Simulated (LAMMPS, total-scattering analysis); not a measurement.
# (K0.20,Cs0.80)(Br0.44,I0.56): what went wrong in the second run?

Both are classical molecular dynamics (LAMMPS) with the Lennard-Jones and Coulomb ion parameters for SPC/E (Joung and Cheatham, J. Phys. Chem. B 112, 9020 (2008)), full charges. The totals are in Faber–Ziman form. Below 4 Å⁻¹ the partials are summed on the cell's own reciprocal vectors (from 0.17 Å⁻¹) and folded with a Gaussian of σ = 0.07 Å⁻¹; above it they are transforms of g(r) out to 16.0 Å, tapered over the last 40 %. X-rays take neutral-atom form factors, neutrons coherent lengths (K 3.67, Cs 5.42, Br 6.79, I 5.28 fm). G(r) = 4πrρ₀[g(r) − 1] carries the resolution of a Lorch-windowed transform up to 30 Å⁻¹. The patterns are simulated, not measured. These ion parameters were fitted for water; with full charges and no polarisation the melts tend to be sluggish and to freeze at too high a temperature.

## First run

Contents of in.lmp:

```
# melt and quench of (K0.20,Cs0.80)(Br0.44,I0.56)
units metal
atom_style charge
boundary p p p
region box block 0 32.3079 0 32.3079 0 32.3079
create_box 4 box
mass 1 39.0983   # K
mass 2 132.9055   # Cs
mass 3 79.9040   # Br
mass 4 126.9045   # I
create_atoms 1 random 60 3982 NULL overlap 2.2 maxtry 2000
create_atoms 2 random 240 3989 NULL overlap 2.2 maxtry 2000
create_atoms 3 random 133 3996 NULL overlap 2.2 maxtry 2000
create_atoms 4 random 167 4003 NULL overlap 2.2 maxtry 2000
pair_style lj/cut/coul/long 9.0
pair_modify mix arithmetic tail yes
pair_coeff 1 1 0.018634 2.8384   # K
pair_coeff 2 2 0.003897 3.6010   # Cs
pair_coeff 3 3 0.001169 4.9017   # Br
pair_coeff 4 4 0.001855 5.2011   # I
set type 1 charge 1
set type 2 charge 1
set type 3 charge -1
set type 4 charge -1
kspace_style pppm 1.0e-4
neigh_modify delay 0 every 1 check yes
thermo_style custom step time temp pe press density
thermo_modify norm yes
timestep 0.002
thermo 100
minimize 1e-4 1e-4 200 2000
reset_timestep 0
velocity all create 1800 3983 mom yes dist gaussian
fix lim all nve/limit 0.05
fix lan all langevin 1800 1800 0.2 3984 zero yes
thermo 500
run 1000 post no
unfix lim
unfix lan
thermo 1333
fix md all nvt temp 1800 1800 0.2
run 4000 post no
unfix md
thermo 500
fix md all nvt temp 1800 1700 0.2
run 1000 post no
unfix md
thermo 100
fix md all npt temp 1700 1600 0.2 iso 0 0 2
run 500 post no
unfix md
thermo 1250
fix md all npt temp 1600 1600 0.2 iso 0 0 2
run 2500 post no
unfix md
print "== production at 1600 K"
dump d all custom 200 s0.traj id type xu yu zu
dump_modify d sort id format float %.3f
thermo 100
fix md all npt temp 1600 1600 0.2 iso 0 0 2
run 4000 post no
unfix md
undump d
```

```console
$ lmp -in in.lmp -log none -nocite
```

```text
[a thinned log: between the lines shown up to 5 are left out unmarked, longer gaps are marked]
LAMMPS (22 Jul 2025 - Update 4)
Created orthogonal box = (0 0 0) to (32.3079 32.3079 32.3079)
Created 60 atoms
Created 240 atoms
Created 133 atoms
Created 167 atoms
PPPM initialization ...
  G vector (1/distance) = 0.30009159
  grid = 20 20 20
  estimated relative force accuracy = 8.5351621e-05
   Step          Time           Temp          PotEng         Press         Density
         0   0              0              8.1687028      1016836.3      3.253003
       100   0.2            0             -3.1566179     -1296.005       3.253003
       139   0.278          0             -3.1970497     -2764.8773      3.253003
[... 36 lines left out ...]
      9000   18             1641.9614     -2.8847671      51.028365      2.0207714
Loop time of 3.74918 s on 1 MPI rank(s) for 2500 steps with 600 atoms
== production at 1600 K (one thermo line in eight is kept)
   Step          Time           Temp          PotEng         Press         Density
      9000   18             1641.9614     -2.884572       36.749066      2.0207714
      9800   19.6           1637.8475     -2.8789495      359.29652      2.020544
     10600   21.2           1672.2701     -2.8899383      1000.3932      2.098903
     11400   22.8           1519.4407     -2.88086        144.04671      2.0754343
     12200   24.4           1524.5375     -2.8931001     -184.40464      2.1426325
     13000   26             1620.6426     -2.910728       567.22807      2.1275308
Loop time of 10.3427 s on 1 MPI rank(s) for 4000 steps with 600 atoms
```

It took 21 s on 1 thread of AMD EPYC 9R14 (Zen 4), on a shared host, peak memory 0.1 GiB.

## Second run

Contents of in.lmp:

```
# melt and quench of (K0.20,Cs0.80)(Br0.44,I0.56)
units metal
atom_style charge
boundary p p p
region box block 0 32.3079 0 32.3079 0 32.3079
create_box 4 box
mass 1 39.0983   # K
mass 2 132.9055   # Cs
mass 3 79.9040   # Br
mass 4 126.9045   # I
create_atoms 1 random 60 3984 NULL overlap 2.2 maxtry 2000
create_atoms 2 random 240 3991 NULL overlap 2.2 maxtry 2000
create_atoms 3 random 133 3998 NULL overlap 2.2 maxtry 2000
create_atoms 4 random 167 4005 NULL overlap 2.2 maxtry 2000
pair_style lj/cut/coul/long 9.0
pair_modify mix arithmetic tail yes
pair_coeff 1 1 0.018634 2.8384   # K
pair_coeff 2 2 0.003897 3.6010   # Cs
pair_coeff 3 3 0.001169 4.9017   # Br
pair_coeff 4 4 0.001855 5.2011   # I
set type 1 charge 1
set type 2 charge 1
set type 3 charge -1
set type 4 charge -1
kspace_style pppm 1.0e-4
neigh_modify delay 0 every 1 check yes
thermo_style custom step time temp pe press density
thermo_modify norm yes
timestep 0.012
thermo 100
minimize 1e-4 1e-4 200 2000
reset_timestep 0
velocity all create 1800 3985 mom yes dist gaussian
fix lim all nve/limit 0.05
fix lan all langevin 1800 1800 1.2 3986 zero yes
thermo 500
run 1000 post no
unfix lim
unfix lan
thermo 222
fix md all nvt temp 1800 1800 1.2
run 667 post no
unfix md
thermo 83
fix md all nvt temp 1800 1700 1.2
run 167 post no
unfix md
thermo 16
fix md all npt temp 1700 1600 1.2 iso 0 0 12
run 83 post no
unfix md
thermo 208
fix md all npt temp 1600 1600 1.2 iso 0 0 12
run 417 post no
unfix md
print "== production at 1600 K"
dump d all custom 33 s0.traj id type xu yu zu
dump_modify d sort id format float %.3f
thermo 16
fix md all npt temp 1600 1600 1.2 iso 0 0 12
run 660 post no
unfix md
undump d
```

```console
$ lmp -in in.lmp -log none -nocite
```

```text
[a thinned log: between the lines shown up to 5 are left out unmarked, longer gaps are marked]
LAMMPS (22 Jul 2025 - Update 4)
Created orthogonal box = (0 0 0) to (32.3079 32.3079 32.3079)
Created 60 atoms
Created 240 atoms
Created 133 atoms
Created 167 atoms
PPPM initialization ...
  G vector (1/distance) = 0.30009159
  grid = 20 20 20
  estimated relative force accuracy = 8.5351621e-05
   Step          Time           Temp          PotEng         Press         Density
         0   0              0              8.9354929      1043136.8      3.253003
       100   1.2            0             -3.1517313     -302.58414      3.253003
       141   1.692          0             -3.1950643     -2006.4975      3.253003
[... 12 lines left out ...]
   Step          Time           Temp          PotEng         Press         Density
[... 12 lines left out ...]
   Step          Time           Temp          PotEng         Press         Density
[... 12 lines left out ...]
      2334   28.008         1560.5976     -2.9630057      1622.8726      2.6529448
Loop time of 0.748251 s on 1 MPI rank(s) for 417 steps with 600 atoms
== production at 1600 K (one thermo line in eight is kept)
   Step          Time           Temp          PotEng         Press         Density
      2334   28.008         1560.5976     -2.9630051      1618.982       2.6529448
      2448   29.376         1539.6011     -2.9509223      1308.4189      2.6252155
      2576   30.912         1592.868      -2.9421737      414.07671      2.5362945
      2704   32.448         1561.8442     -2.925357       738.1591       2.4364234
      2832   33.984         1619.5072     -2.9201348      316.50717      2.3558615
      2960   35.52          1615.7589     -2.9092248      178.2557       2.2929108
Loop time of 1.15573 s on 1 MPI rank(s) for 660 steps with 600 atoms
```

It took 4.5 s on 1 thread of AMD EPYC 9R14 (Zen 4) (shared host), peak memory 0.16 GiB.

At 1600 K:

```csv
run,state,density (g/cm³),first clear X-ray maximum (Å⁻¹),its height (X-ray),first clear neutron maximum (Å⁻¹),its height (neutron),Cs–Br (Å),Br around Cs,Br around Br
first,liquid,2.083,2.11,1.18,2.12,1.18,3.18,1.48,4.45
second,liquid,2.471,2.15,1.21,2.17,1.20,3.32,1.72,5.04
```

Maxima of S(Q), first run: X-ray: 2.11 (1.18), 4.05 (1.08); neutron: 2.12 (1.18), 4.07 (1.08). Second run: X-ray: 2.15 (1.21), 3.98 (1.10); neutron: 2.17 (1.20), 4.04 (1.09).

**Question.** What is wrong with the second run?

The fault: time step far too long. The fastest motions need some twenty steps a period; 1 to 2 fs serve here. It ran to the end without complaint; its density is 18.6 % from the first run's and its potential energy -43 meV an atom from it. Its numbers aren't properties of the material.

[Logs are printed without paths, hosts, clocks, repeated set-up lines and the standing remarks that a program may print on its own settings, such as how far it seeks lower states.]
